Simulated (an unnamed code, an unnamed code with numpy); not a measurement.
# AlN under biaxial strain, [001] free, part 2 of 2

How do the gap, the valleys and the masses of AlN change in a film strained to its substrate, grown along [001]? The cell was relaxed beforehand at this level; its volume lies 0.5 % under that of the starting entry.

unnamed code; DFT r2SCAN, scalar-relativistic, plane waves, PAW; PAW set soft_1.

So far, gap on the ground-state mesh (eV): step 2 (tight relaxation) 4.87; step 6 (band edges, strain -0.5 %) 4.98; step 8 (band edges, strain +0.5 %) 4.77; step 10 (band edges, strain -1 %) 5.09; step 12 (band edges, strain +1 %) 4.66.

The database entry behind the starting cell differs from later determinations by our own check (inner coordinate u about 0.002 short), so it need not match the best structure at ambient conditions.

## 14. Band edges, strain -1.5 %

input.yaml

```yaml
crystal:
  lattice:
    - [3.0599989433, 0.0, 0.0]
    - [-1.5299994716, 2.6500368204, 0.0]
    - [0.0, 0.0, 5.0170082911]
  atoms:
    - { symbol: Al, position: [0.3333333333, 0.6666666667, 0.0011756207] }
    - { symbol: Al, position: [0.6666666667, 0.3333333333, 0.5011756207] }
    - { symbol: "N", position: [0.3333333333, 0.6666666667, 0.3788243793] }
    - { symbol: "N", position: [0.6666666667, 0.3333333333, 0.8788243793] }
kpoints:
  mp_grid: { grid: [6, 6, 4] }
hamiltonian:
  xc: r2scan
  pseudopotentials: { kind: paw, paw: { folder: soft_1 } }
scf:
  occupations: { method: gaussian, width: 0.01 }
  n_extra_bands: 10
output:
  eigenvalues: true
  eigenstates:
    kpoints:
      - [0.0, 0.0, 0.0]
      - [0.003896112, -0.001948056, 0.0]
      - [0.0, 0.003374132, 0.0]
      - [0.0, 0.0, 0.006387853]
      - [0.002754967, 0.001008388, 0.0]
      - [0.002754967, -0.003763355, 0.0]
      - [0.002754967, -0.001377483, 0.004516894]
      - [0.002754967, -0.001377483, -0.004516894]
      [... 98 more points cut here ...]
basis:
  ecutwfc: 600.0
checkpoint:
  read: start.run
  write: ck
  compress: false
  write_wavefunctions: false
  write_every: 100000
```

On the command line:

```sh
$ dft run input.yaml --threads 4 --pin off --max-ram 9216MiB --backend cpu --events-out ev --progress --plain --runs-dir out
```

Wall time 7.7 s (4 threads of Intel Xeon at 2.50GHz (Skylake/Cascade Lake), shared host); peak memory 0.43 GiB.

Principal masses from central differences at 0.008 and 0.03 1/Å; none where several bands meet, where no mass tensor could be fitted or where the gap at the point is too small for a parabola. Band extrema:

| band | point | k1 | k2 | k3 | valleys in the zone | degeneracy | E - E_VBM (eV) | direct gap there (eV) | m1 (m_e) | m2 (m_e) | m3 (m_e) | DOS mass of one valley (m_e) | conductivity mass (m_e) | non-parabolicity (1/eV) |
| --- | --- | --- | --- | --- | --- | --- | --- | --- | --- | --- | --- | --- | --- | --- |
| conduction | Γ | 0 | 0 | 0 | 1 | 1 | 5.194 | 5.194 | 0.29 | 0.322 | 0.322 | 0.311 | 0.311 | - |
| valence | Γ | 0 | 0 | 0 | 1 | 1 | 0 | 5.194 | - | - | - | - | - | - |

The gap is 5.194 eV, +322 meV against the first member of the series. An edge has no usable curvature at the listed point, so the true extremum may lie a little off it.

## 15. Cell, strain +1.5 %

The cell differs from the one that the last finished run ended in (a 3.060 → 3.153 Å, b 3.060 → 3.153 Å, c 5.017 → 4.935 Å).

input.yaml

```yaml
crystal:
  lattice:
    - [3.1531968806, 0.0, 0.0]
    - [-1.5765984403, 2.7307486017, 0.0]
    - [0.0, 0.0, 4.9351908977]
  atoms:
    - { symbol: Al, position: [0.3333333333, 0.6666666667, -0.0008294991] }
    - { symbol: Al, position: [0.6666666667, 0.3333333333, 0.4991705009] }
    - { symbol: "N", position: [0.3333333333, 0.6666666667, 0.3808294991] }
    - { symbol: "N", position: [0.6666666667, 0.3333333333, 0.8808294991] }
kpoints:
  mp_grid: { grid: [6, 6, 4] }
hamiltonian:
  xc: r2scan
  pseudopotentials: { kind: paw, paw: { folder: soft_1 } }
scf:
  occupations: { method: gaussian, width: 0.02 }
output:
  forces: true
  stress: true
  eigenvalues: true
basis:
  ecutwfc: 600.0
relax:
  adjacent_minimum: "off"
  f_tol: 0.001
  max_steps: 60
```

It took 12 s on 4 threads; peak memory 0.48 GiB; 39 s of CPU time.

With a free strain of -0.85 %, built into this cell, the stress on the free axis is gone.

## 16. Band edges, strain +1.5 %

input.yaml

```yaml
crystal:
  lattice:
    - [3.1531968806, 0.0, 0.0]
    - [-1.5765984403, 2.7307486017, 0.0]
    - [0.0, 0.0, 4.9351908977]
  atoms:
    - { symbol: Al, position: [0.3333333333, 0.6666666667, -0.0028648141] }
    - { symbol: Al, position: [0.6666666667, 0.3333333333, 0.4971351859] }
    - { symbol: "N", position: [0.3333333333, 0.6666666667, 0.3828648141] }
    - { symbol: "N", position: [0.6666666667, 0.3333333333, 0.8828648141] }
kpoints:
  mp_grid: { grid: [6, 6, 4] }
hamiltonian:
  xc: r2scan
  pseudopotentials: { kind: paw, paw: { folder: soft_1 } }
scf:
  occupations: { method: gaussian, width: 0.01 }
  n_extra_bands: 10
output:
  eigenvalues: true
  eigenstates:
    kpoints:
      - [0.0, 0.0, 0.0]
      - [0.004014775, -0.002007387, 0.0]
      - [0.0, 0.003476897, 0.0]
      - [0.0, 0.0, 0.00628368]
      - [0.002838875, 0.0010391, 0.0]
      - [0.002838875, -0.003877975, 0.0]
      - [0.002838875, -0.001419437, 0.004443233]
      - [0.002838875, -0.001419437, -0.004443233]
      [... 98 more points cut here ...]
basis:
  ecutwfc: 600.0
checkpoint:
  read: start.run
  write: ck
  compress: false
  write_wavefunctions: false
  write_every: 100000
```

Elapsed: 6.5 s, on 4 threads; peak memory 0.43 GiB; 23 s of CPU time.

Principal masses from central differences at 0.008 and 0.03 1/Å; none where several bands meet, where no mass tensor could be fitted or where the gap at the point is too small for a parabola. Band extrema:

| band | point | k1 | k2 | k3 | valleys in the zone | degeneracy | E - E_VBM (eV) | direct gap there (eV) | m1 (m_e) | m2 (m_e) | m3 (m_e) | DOS mass of one valley (m_e) | conductivity mass (m_e) | non-parabolicity (1/eV) |
| --- | --- | --- | --- | --- | --- | --- | --- | --- | --- | --- | --- | --- | --- | --- |
| conduction | Γ | 0 | 0 | 0 | 1 | 1 | 4.552 | 4.552 | 0.296 | 0.296 | 0.3 | 0.297 | 0.297 | - |
| valence | Γ | 0 | 0 | 0 | 1 | 1 | 0 | 4.552 | 0.254 | 3.52 | 3.52 | 1.46 | 0.665 | - |

The gap is 4.552 eV, -320 meV against the first member of the series.

## 17. Cell, strain -2 %

The cell differs from the one that the last finished run ended in (a 3.153 → 3.044 Å, b 3.153 → 3.044 Å, c 4.935 → 5.030 Å).

input.yaml

```yaml
crystal:
  lattice:
    - [3.0444659537, 0.0, 0.0]
    - [-1.5222329769, 2.6365848568, 0.0]
    - [0.0, 0.0, 5.0297872278]
  atoms:
    - { symbol: Al, position: [0.3333333333, 0.6666666667, -0.0008294991] }
    - { symbol: Al, position: [0.6666666667, 0.3333333333, 0.4991705009] }
    - { symbol: "N", position: [0.3333333333, 0.6666666667, 0.3808294991] }
    - { symbol: "N", position: [0.6666666667, 0.3333333333, 0.8808294991] }
kpoints:
  mp_grid: { grid: [6, 6, 4] }
hamiltonian:
  xc: r2scan
  pseudopotentials: { kind: paw, paw: { folder: soft_1 } }
scf:
  occupations: { method: gaussian, width: 0.02 }
output:
  forces: true
  stress: true
  eigenvalues: true
basis:
  ecutwfc: 600.0
relax:
  adjacent_minimum: "off"
  f_tol: 0.001
  max_steps: 60
```

The job ended after 12 s (4 threads; peak memory 0.48 GiB).

With a free strain of +1.05 %, built into this cell, the stress on the free axis is gone.

## 18. Band edges, strain -2 %

input.yaml

```yaml
crystal:
  lattice:
    - [3.0444659537, 0.0, 0.0]
    - [-1.5222329769, 2.6365848568, 0.0]
    - [0.0, 0.0, 5.0297872278]
  atoms:
    - { symbol: Al, position: [0.3333333333, 0.6666666667, 0.0018438291] }
    - { symbol: Al, position: [0.6666666667, 0.3333333333, 0.5018438291] }
    - { symbol: "N", position: [0.3333333333, 0.6666666667, 0.3781561709] }
    - { symbol: "N", position: [0.6666666667, 0.3333333333, 0.8781561709] }
kpoints:
  mp_grid: { grid: [6, 6, 4] }
hamiltonian:
  xc: r2scan
  pseudopotentials: { kind: paw, paw: { folder: soft_1 } }
scf:
  occupations: { method: gaussian, width: 0.01 }
  n_extra_bands: 10
output:
  eigenvalues: true
  eigenstates:
    kpoints:
      - [0.0, 0.0, 0.0]
      - [0.003876334, -0.001938167, 0.0]
      - [0.0, 0.003357004, 0.0]
      - [0.0, 0.0, 0.006404124]
      - [0.002740982, 0.001003269, 0.0]
      - [0.002740982, -0.003744252, 0.0]
      - [0.002740982, -0.001370491, 0.0045284]
      - [0.002740982, -0.001370491, -0.0045284]
      [... 98 more points cut here ...]
basis:
  ecutwfc: 600.0
checkpoint:
  read: start.run
  write: ck
  compress: false
  write_wavefunctions: false
  write_every: 100000
```

Elapsed: 8 s, on 4 threads; peak memory 0.43 GiB.

Principal masses from central differences at 0.008 and 0.03 1/Å; none where several bands meet, where no mass tensor could be fitted or where the gap at the point is too small for a parabola. Band extrema:

| band | point | k1 | k2 | k3 | valleys in the zone | degeneracy | E - E_VBM (eV) | direct gap there (eV) | m1 (m_e) | m2 (m_e) | m3 (m_e) | DOS mass of one valley (m_e) | conductivity mass (m_e) | non-parabolicity (1/eV) |
| --- | --- | --- | --- | --- | --- | --- | --- | --- | --- | --- | --- | --- | --- | --- |
| conduction | Γ | 0 | 0 | 0 | 1 | 1 | 5.243 | 5.243 | 0.288 | 0.329 | 0.329 | 0.315 | 0.314 | - |
| valence | Γ | 0 | 0 | 0 | 1 | 2 | 0 | 5.243 | - | - | - | - | - | - |

The gap is 5.243 eV, +371 meV against the first member of the series.

## 19. Cell, strain +2 %

The cell differs from the one that the last finished run ended in (a 3.044 → 3.169 Å, b 3.044 → 3.169 Å, c 5.030 → 4.920 Å).

input.yaml

```yaml
crystal:
  lattice:
    - [3.1687298702, 0.0, 0.0]
    - [-1.5843649351, 2.7442005653, 0.0]
    - [0.0, 0.0, 4.9201057021]
  atoms:
    - { symbol: Al, position: [0.3333333333, 0.6666666667, -0.0008294991] }
    - { symbol: Al, position: [0.6666666667, 0.3333333333, 0.4991705009] }
    - { symbol: "N", position: [0.3333333333, 0.6666666667, 0.3808294991] }
    - { symbol: "N", position: [0.6666666667, 0.3333333333, 0.8808294991] }
kpoints:
  mp_grid: { grid: [6, 6, 4] }
hamiltonian:
  xc: r2scan
  pseudopotentials: { kind: paw, paw: { folder: soft_1 } }
scf:
  occupations: { method: gaussian, width: 0.02 }
output:
  forces: true
  stress: true
  eigenvalues: true
basis:
  ecutwfc: 600.0
relax:
  adjacent_minimum: "off"
  f_tol: 0.001
  max_steps: 60
```

Run time: 12 s. Hardware: 4 threads; peak memory 0.48 GiB; 37 s of CPU time.

With a free strain of -1.16 %, built into this cell, the stress on the free axis is gone.

## 20. Band edges, strain +2 %

input.yaml

```yaml
crystal:
  lattice:
    - [3.1687298702, 0.0, 0.0]
    - [-1.5843649351, 2.7442005653, 0.0]
    - [0.0, 0.0, 4.9201057021]
  atoms:
    - { symbol: Al, position: [0.3333333333, 0.6666666667, -0.0035633893] }
    - { symbol: Al, position: [0.6666666667, 0.3333333333, 0.4964366107] }
    - { symbol: "N", position: [0.3333333333, 0.6666666667, 0.3835633893] }
    - { symbol: "N", position: [0.6666666667, 0.3333333333, 0.8835633893] }
kpoints:
  mp_grid: { grid: [6, 6, 4] }
hamiltonian:
  xc: r2scan
  pseudopotentials: { kind: paw, paw: { folder: soft_1 } }
scf:
  occupations: { method: gaussian, width: 0.01 }
  n_extra_bands: 10
output:
  eigenvalues: true
  eigenstates:
    kpoints:
      - [0.0, 0.0, 0.0]
      - [0.004034552, -0.002017276, 0.0]
      - [0.0, 0.003494025, 0.0]
      - [0.0, 0.0, 0.006264473]
      - [0.002852859, 0.001044219, 0.0]
      - [0.002852859, -0.003897078, 0.0]
      - [0.002852859, -0.00142643, 0.004429651]
      - [0.002852859, -0.00142643, -0.004429651]
      [... 98 more points cut here ...]
basis:
  ecutwfc: 600.0
checkpoint:
  read: start.run
  write: ck
  compress: false
  write_wavefunctions: false
  write_every: 100000
```

Run time: 7.6 s. Hardware: 4 threads; peak memory 0.43 GiB; 26 s of CPU time.

Principal masses from central differences at 0.008 and 0.03 1/Å; none where several bands meet, where no mass tensor could be fitted or where the gap at the point is too small for a parabola. Band extrema:

| band | point | k1 | k2 | k3 | valleys in the zone | degeneracy | E - E_VBM (eV) | direct gap there (eV) | m1 (m_e) | m2 (m_e) | m3 (m_e) | DOS mass of one valley (m_e) | conductivity mass (m_e) | non-parabolicity (1/eV) |
| --- | --- | --- | --- | --- | --- | --- | --- | --- | --- | --- | --- | --- | --- | --- |
| conduction | Γ | 0 | 0 | 0 | 1 | 1 | 4.447 | 4.447 | 0.292 | 0.292 | 0.301 | 0.295 | 0.295 | - |
| valence | Γ | 0 | 0 | 0 | 1 | 1 | 0 | 4.447 | 0.254 | 3.3 | 3.3 | 1.4 | 0.66 | - |

The gap is 4.447 eV, -425 meV against the first member of the series.

## 21. The series

This step: DFT r2SCAN, scalar-relativistic, plane waves, PAW; PAW set soft_1 (unnamed code with numpy post-processing).

In-plane strain imposed, axis 001 free. Series, by row:

| imposed strain | strain of the first free axis | strain of the second free axis | pressure (GPa) | volume (Å³/atom) | gap (eV) | VBM | CBM | electron conductivity mass (m_e) | hole conductivity mass (m_e) | next valence level below the top (eV) | next conduction valley above the bottom (eV) |
| --- | --- | --- | --- | --- | --- | --- | --- | --- | --- | --- | --- |
| -0.02 | 0.01047 | - | 7.07 | 10.09 | 5.243 | Γ | Γ | 0.314 | 2.81 | 0.0576 | - |
| -0.015 | 0.0079 | - | 5.2 | 10.17 | 5.194 | Γ | Γ | 0.311 | - | 0.0178 | - |
| -0.01 | 0.00533 | - | 3.4 | 10.25 | 5.087 | Γ | Γ | 0.307 | 0.702 | 0.0901 | - |
| -0.005 | 0.00271 | - | 1.66 | 10.32 | 4.98 | Γ | Γ | 0.307 | 0.688 | - | - |
| 0 | 0 | - | 0 | 10.4 | 4.872 | Γ | Γ | 0.305 | 0.68 | - | 0.7553 |
| 0.005 | -0.00278 | - | -1.6 | 10.48 | 4.765 | Γ | Γ | 0.302 | 0.674 | - | - |
| 0.01 | -0.00559 | - | -3.14 | 10.55 | 4.658 | Γ | Γ | 0.3 | 0.669 | - | - |
| 0.015 | -0.00854 | - | -4.6 | 10.62 | 4.552 | Γ | Γ | 0.297 | 0.665 | - | - |
| 0.02 | -0.01157 | - | -6 | 10.7 | 4.447 | Γ | Γ | 0.295 | 0.66 | - | - |

## 22. What came out

```yaml
strain_minus_2: gap 5.243 eV, electron conductivity mass 0.314 mₑ
strain_minus_1p5: gap 5.194 eV, electron conductivity mass 0.311 mₑ
strain_minus_1: gap 5.087 eV, electron conductivity mass 0.307 mₑ
strain_minus_0p5: gap 4.980 eV, electron conductivity mass 0.307 mₑ
strain_plus_0: gap 4.872 eV, electron conductivity mass 0.305 mₑ
strain_plus_0p5: gap 4.765 eV, electron conductivity mass 0.302 mₑ
strain_plus_1: gap 4.658 eV, electron conductivity mass 0.3 mₑ
strain_plus_1p5: gap 4.552 eV, electron conductivity mass 0.297 mₑ
strain_plus_2: gap 4.447 eV, electron conductivity mass 0.295 mₑ
```

In words: Under compression the gap changes by +191 meV for each per cent of compression (line through 5 points, worst residual 24 meV). Under tension the gap changes by -213 meV for each per cent of tension (line through 5 points, worst residual 1 meV). At small strain the free axis responds with -0.55 times the imposed strain, which is −2C13/C33 for this axis. The structure type is kept, and no dislocations or phase changes relieve the strain. Valleys keep the names that they have in the unstrained crystal. Masses in the series are curvatures where the edge is a single band and thermal averages where it is degenerate or crowded, so they are not all alike in kind. Semilocal functionals usually give gaps that are too small, and light masses that are too light along with them. The PAW files were made for PBE, whichever functional acts on the valence electrons.

[Launcher and loader lines and one remark on files are left out of these logs.]

[Logs are printed without paths, hosts, clocks, repeated set-up lines and the standing remarks that a program may print on its own settings, such as how far it seeks lower states.]

[Hosts, paths, dates, database ids (printed as entryN), source tags and the programs' standing remarks are cut or masked in the printed files.]
